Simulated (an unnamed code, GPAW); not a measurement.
# Energy-loss spectra of GeI2 (model structure) at finite momentum

What would EELS show for GeI2 (model structure) at finite q? The structure is a model built here, which may or may not match a known phase. The cell is first relaxed with the unnamed code.

Calculated with GPAW 26.7.0; DFT, PBE, plane-wave PAW (GPAW data sets), scalar-relativistic, RPA, finite momentum transfer.

### 1. Set-up

The cell holds 3 atoms: 2 I and 1 Ge. Its edges and angles: a = 4.306 Å, b = 4.306 Å, c = 30.816 Å, α = 90.0°, β = 90.0°, γ = 120.0°. All Pb replaced by Ge in a single layer of PbI2. Vacuum lies along c. The height across the vacuum is the one that the program set for its solve, not the one typed.

### 2. Relaxation

Spectra hang on bond lengths, so the cell is first brought to its minimum.

This step: DFT, PBE, plane-wave PAW, default files, scalar-relativistic, relaxation (unnamed code).

File input.yaml:

```yaml
crystal:
  lattice:
    - [4.3055051896, -2.9e-09, 0.0]
    - [-2.1527525923, 3.7286768718, 0.0]
    - [0.0, 0.0, 19.712828]
  atoms:
    - { symbol: I, position: [0.3333333333, 0.6666666667, 0.41102439] }
    - { symbol: I, position: [0.6666666667, 0.3333333333, 0.58897561] }
    - { symbol: Ge, position: [0.0, 0.0, 0.5] }
  periodic: [true, true, false]
kpoints:
  mp_grid: { grid: [6, 6, 1] }
scf:
  occupations: { method: fermi_dirac, width: 0.05 }
hamiltonian:
  xc: pbe
output:
  forces: true
  stress: true
  write_density: true
  write_potential: true
  elf: true
  volumetric_format: npy
relax:
  f_tol: 0.02
  max_steps: 50
  cell: {}
```

The run is started by

```console
> dft run input.yaml --threads 1 --pin off --max-ram 4096MiB --backend cpu --events-out ev --progress --plain --runs-dir out
```

Numbers of over 12 decimals in the logs are rounded to 6 here.

What it wrote:

```text
[...]
F+E_penalty+E_count = -19321.83347699 eV   max|allowed force component| = 1.663e-2 eV/Å   (the final SCF, on the basis selected at the relaxed cell)
  cell:  # Å, volume = 494.7979 Å³
    - [4.305877, -2.893625325999496e-9, 0]
    - [-2.152938, 3.728999, 0]
    - [0, 0, 30.815844]
  atoms:
    - { symbol: I, position: [0.333333, 0.666667, 0.263466] }
    - { symbol: I, position: [0.666667, 0.333333, 0.376231] }
    - { symbol: Ge, position: [0, 0, 0.319849] }
[key lines of the parts left out:]
SCF converged after 7 iterations
Free energy (F): -19321.833477 eV
Fermi energy:    -4.888336 eV
P = ½ c Tr σ = 0.0047 N/m
```

Run time: 18 s. Hardware: 1 thread of Arm Neoverse V2, shared host; peak memory 0.6 GiB.

With the open boundary the program solves in a cell lengthened to 30.8 Å along the normal; volumes below are of that cell.

Relaxation path:

```csv
step,energy less that of the first step (eV),largest force component (eV/Å),volume (Å³)
1,0.0000,0.0486,494.71
2,-0.0005,0.0166,494.80
3*,-0.0005,0.0166,494.80
```

Relaxation steps marked * repeat the geometry before them on a plane-wave basis chosen anew for their cell, so energy and pressure can jump there.

Forces are held to the 12 operations that the run works with; a distortion that breaks them can't arise in this run.

| cell as run | before | after | change |
| --- | --- | --- | --- |
| a (Å) | 4.306 | 4.306 | +0.0 % |
| b (Å) | 4.306 | 4.306 | +0.0 % |

The atoms that moved most (Å, along periodic axes as changes of fractional coordinates times the final cell, across vacuum about the mean position):

```csv
atom,dx,dy,dz,length
I1,0.000,0.000,0.016,0.016
I2,0.000,0.000,-0.016,0.016
```

Final coordinates:

```cif
data_structure
_symmetry_space_group_name_H-M 'P 1'
_symmetry_Int_Tables_number 1
_cell_length_a 4.3059
_cell_length_b 4.3059
_cell_length_c 30.8158
_cell_angle_alpha 90.000
_cell_angle_beta 90.000
_cell_angle_gamma 120.000
_cell_volume 494.80
loop_
_atom_site_label
_atom_site_type_symbol
_atom_site_fract_x
_atom_site_fract_y
_atom_site_fract_z
_atom_site_occupancy
I1 I 0.33333 0.66667 0.26347 1
I2 I 0.66667 0.33333 0.37623 1
Ge3 Ge 0.00000 0.00000 0.31985 1
```

### 3. Ground state

The self-consistent density comes first; it also tells whether there is a gap, which decides the occupations and the need for a Drude term.

This step: DFT, PBE, plane-wave PAW (GPAW data sets), scalar-relativistic, ground state (GPAW 26.7.0).

The cell differs from the one that the last finished run ended in (c 30.816 → 19.713 Å).

File gs.py:

```python
from ase import Atoms
from ase.dft.bandgap import bandgap
from gpaw import GPAW, PW, FermiDirac

atoms = Atoms(['I', 'I', 'Ge'],
              cell=[[4.305876793831, -0.000000002893, 0.000000000000],
                    [-2.152938394410, 3.728998690470, 0.000000000000],
                    [0.000000000000, 0.000000000000, 19.712828000000]],
              scaled_positions=[[0.333333333333, 0.666666666667, 0.411860737400],
                                [0.666666666667, 0.333333333333, 0.588139262600],
                                [1.000000000000, 0.000000000000, 0.500000000000]],
              pbc=[True, True, False])
atoms.calc = GPAW(mode=PW(450), xc='PBE', kpts={'size': (6, 6, 1), 'gamma': True},
                  occupations=FermiDirac(0.05), maxiter=150, txt='gs.txt')
print('energy (eV)', atoms.get_potential_energy())
print('Fermi level (eV)', atoms.calc.get_fermi_level())
print('valence electrons', atoms.calc.get_number_of_electrons())
print('gap (eV)', bandgap(atoms.calc, output=None)[0])
print('direct gap (eV)', bandgap(atoms.calc, direct=True, output=None)[0])
atoms.calc.write('gs.gpw')
```

The run is started by

```console
> OMP_NUM_THREADS=1 python gs.py
```

What it wrote:

```text
__  _  _
 | _ |_)|_||  |
 |__||  | ||/\| - 26.7.0

Versions:
  Python: 3.12.14
  ASE:    3.29.0
  Numpy:  2.5.5
  Scipy:  1.18.1
  Libxc:  7.0.0

Input parameters:
  mode=PW(ecut=450.000000),
  kpts=MonkhorstPack(size=(6, 6, 1), gamma=True),
  maxiter=150,
  occupations=Occupations(name='fermi-dirac', width=0.05, fixmagmom=False),
  xc=XC(name='PBE')

Diagonalizing LCAO Hamiltonian
Converting LCAO to pw mode

[...]
|         10 |        -0.191 |     0.000 |
|         11 |        -0.191 |     0.000 |

Gap: 2.127 eV
Transition (v -> c):
  (s=0, k=1, n=8, [0.17, 0.00, 0.00]) -> (s=0, k=0, n=9, [0.00, 0.00, 0.00])
Direct/indirect transitions are different
Direct gap: 2.570 eV
Transition at: (s=0, k=1, n=8, [0.17, 0.00, 0.00])
vacuum-level: 3.039  # V

--- standard output ---
energy (eV) -8.552332
Fermi level (eV) -1.836312
valence electrons 18.0
gap (eV) 2.126668
direct gap (eV) 2.569844
[key lines of the parts left out:]
Converged in 9 steps
Free energy:      -8.552332
dipole moment: (-7.085504, -12.272453, 0.000784)  # |e|*Ang
```

Read-outs, printed or worked out from the files:

```
energy                 : -8.552 eV
Fermi energy           : -1.836 eV
gap on the k-mesh      : 2.127 eV
direct gap on the mesh : 2.570 eV
electrons              : 18
```

There is a gap, 2.13 eV on this mesh (points off the mesh can give less).

### 4. Bands for the response

At the fixed density, many empty bands are solved on the mesh of the response, since the spectrum sums over them.

This step: DFT, PBE, plane-wave PAW (GPAW data sets), scalar-relativistic, bands at fixed density (GPAW 26.7.0).

File nscf.py:

```python
from ase.dft.bandgap import bandgap
from gpaw import GPAW, FermiDirac

calc = GPAW('gs.gpw').fixed_density(kpts={'size': (18, 18, 1), 'gamma': True}, nbands=61, convergence={'bands': 55},
                                    occupations=FermiDirac(0.001), txt='nscf.txt')
print('gap (eV)', bandgap(calc, output=None)[0])
print('direct gap (eV)', bandgap(calc, direct=True, output=None)[0])
print('top band over the Fermi level (eV)', min(calc.get_eigenvalues(kpt=k)[54] for k in range(len(calc.get_ibz_k_points()))) - calc.get_fermi_level())
calc.write('full.gpw', mode='all')
```

The run is started by

```console
> OMP_NUM_THREADS=1 python nscf.py
```

What it wrote:

```text
Diagonalizing LCAO Hamiltonian
Converting LCAO to pw mode
convergence criteria:
- Maximum integral of absolute [eigenst]ate change: 4e-08 eV^2 / valence electron
maximum number of iterations: 150

SCF iterations
|iter     |      energy | eigst |  dens |
|iter:   1||             | +3.75 |       |
|iter:   2||             | +2.34 |       |
|iter:   3||             | +1.30 |       |
[...]
|iter:  13||             | -6.71 |       |
|iter:  14||             | -7.26 |       |
|iter:  15||             | -7.56c|       |
SCF steps: 15
  __  _  _
 | _ |_)|_||  |
 |__||  | ||/\| - 26.7.0

Versions:
  Python: 3.12.14
  ASE:    3.29.0
  Numpy:  2.5.5
  Scipy:  1.18.1
  Libxc:  7.0.0

Input parameters:
  mode=PW(ecut=450.000000),
  convergence={'bands': 55},
  gpts=array([24, 24, 98]),
  kpts=MonkhorstPack(size=(18, 18, 1), gamma=True),
  maxiter=150,
  nbands=61,
  occupations=Occupations(name='fermi-dirac', width=0.001, fixmagmom=False),
  parallel={},
  xc=XC(name='PBE')

--- standard output ---
gap (eV) 2.096278
direct gap (eV) 2.552278
top band over the Fermi level (eV) 16.352635
```

This step gave:

* gap on the k-mesh: 2.096 eV
* direct gap on the mesh: 2.552 eV

### 5. Loss at finite momentum

At finite momentum transfer the loss function −Im 1/ε shows plasmons and single-particle transitions.

This step: DFT, PBE, plane-wave PAW (GPAW data sets), scalar-relativistic, RPA, finite momentum transfer (GPAW 26.7.0).

File eels.py:

```python
import numpy as np
from gpaw.response.df import DielectricFunction

df = DielectricFunction('full.gpw', frequencies={'type': 'nonlinear', 'domega0': 0.03, 'omega2': 8},
                        ecut=80,
                        eta=0.15,
                        nbands=55,
                        truncation='2D',
                        txt='df.txt')
for i, q_c in enumerate([[0.0555555556, 0.0555555556, 0.0000000000], [0.1111111111, 0.1111111111, 0.0000000000], [0.2222222222, 0.2222222222, 0.0000000000], [0.3333333333, 0.3333333333, 0.0000000000], [0.5000000000, 0.5000000000, 0.0000000000]]):
    df.get_eels_spectrum(xc='RPA', q_c=np.array(q_c), filename=f'eels_{i}.csv')
```

The run is started by

```console
> OMP_NUM_THREADS=1 python eels.py
```

What it wrote:

```text
Using integrator: PointIntegrator
NonLinearFrequencyDescriptor(from 0.000 to 31.899 eV, 402 points)
Nonperiodic BCs:  [False False  True]
Using integrator: PointIntegrator
NonLinearFrequencyDescriptor(from 0.000 to 31.899 eV, 402 points)
Nonperiodic BCs:  [False False  True]

Calculating chi0 body with:
    Ground state adapter containing:
    Number of spins: 1
    Number of kpoints: 324
    Number of irreducible kpoints: 37
    Number of completely occupied states: 9
    Number of partially occupied states: 9

    Linear response parametrization:
    q_c: [0.0555555556, 0.0555555556, 0.0]
    Number of frequency points: 402
    Planewave cutoff: 80.0
    Number of bands: 55
    Number of planewaves: 507
    Broadening (eta): 0.15

Integrating chi0 body.

Symmetries of q_c:
    Direct symmetries (Uq -> q): 2
    Indirect symmetries (TUq -> q): 0
In total 2 allowed symmetries.

171 groups of equivalent kpoints. 47.222222% reduction.

Integral kind: spectral function
```

This step gave:

```
centre of weight of the strongest loss peak in the window : 6.189 eV
```

The momentum lies along (0.50, 0.87, 0.00); shown as far as the bands summed reach, 16 eV; for a sheet the height is as the program scales it. Table of loss function −Im 1/ε(q,E) by energy loss; read off at these points:

```csv
energy loss (eV),q = 0.16 Å⁻¹,q = 0.32 Å⁻¹,q = 0.65 Å⁻¹,q = 0.97 Å⁻¹,q = 1.46 Å⁻¹
0.00,0,0,0,0,0
0.50,0.00177,9.1e-4,4.7e-4,2.8e-4,1.8e-4
1.00,0.00374,0.00190,9.8e-4,5.8e-4,3.7e-4
1.50,0.00624,0.00310,0.00158,9.4e-4,6.1e-4
2.00,0.0101,0.00486,0.00237,0.00139,9.2e-4
2.50,0.0216,0.00957,0.00380,0.00217,0.00149
3.00,0.0592,0.0248,0.00852,0.00462,0.00355
3.50,0.101,0.0344,0.0168,0.0102,0.0107
4.00,0.148,0.0596,0.0323,0.0205,0.0186
4.50,0.242,0.0973,0.0574,0.0325,0.0297
5.00,0.302,0.116,0.0637,0.0506,0.0508
5.50,0.365,0.180,0.116,0.0603,0.0337
6.00,1.45,0.516,0.206,0.0542,0.0235
6.18,1.79,0.714,0.217,0.0631,0.0223
6.33,1.60,0.822,0.220,0.0711,0.0217
6.50,1.09,0.731,0.220,0.0742,0.0212
6.93,0.610,0.483,0.271,0.110,0.0225
7.00,0.559,0.446,0.268,0.126,0.0237
7.50,0.385,0.304,0.211,0.118,0.0319
8.00,0.515,0.294,0.169,0.145,0.0719
8.50,0.620,0.309,0.175,0.120,0.0598
9.00,0.625,0.305,0.178,0.147,0.0621
9.50,0.667,0.351,0.176,0.129,0.0602
10.00,0.676,0.425,0.226,0.149,0.0678
10.50,0.785,0.468,0.263,0.155,0.0820
10.59,0.795,0.477,0.260,0.151,0.0823
11.00,0.731,0.491,0.256,0.154,0.0823
11.50,0.656,0.455,0.242,0.167,0.0785
12.00,0.820,0.486,0.260,0.211,0.127
12.18,0.880,0.550,0.282,0.228,0.142
12.50,0.848,0.598,0.310,0.241,0.151
13.00,0.742,0.673,0.319,0.247,0.165
13.17,0.688,0.664,0.325,0.249,0.163
13.50,0.613,0.631,0.338,0.246,0.161
14.00,0.509,0.593,0.335,0.236,0.157
14.50,0.427,0.555,0.338,0.213,0.153
15.00,0.339,0.467,0.359,0.210,0.157
15.25,0.300,0.406,0.366,0.218,0.161
15.50,0.273,0.373,0.356,0.226,0.176
16.00,0.347,0.380,0.343,0.230,0.204
```

### 6. What came out

| Quantity | Value |
| --- | --- |
| centre of weight of the strongest loss peak in the window (loss at finite momentum, q = 0.16 per Å) | 6.19 eV |

In words: At q = 0.16 Å⁻¹ the loss function has distinct maxima near 6.2 eV, 10.6 eV and 12.2 eV. Heights and fine structure depend on the k-mesh and the broadening typed. Spin-orbit coupling is left out although heavy atoms are present. The window ends at 16 eV, and stronger loss can lie above it. Excitons are missing, and the PBE gap sets the onset of loss too low as a rule.

[Machine, clock and banner lines and Python warnings are left out of the logs.]

[Logs are printed without paths, hosts, clocks, repeated set-up lines and the standing remarks that a program may print on its own settings, such as how far it seeks lower states.]

[Hosts, paths, dates, database ids (printed as entryN), source tags and the programs' standing remarks are cut or masked in the printed files.]
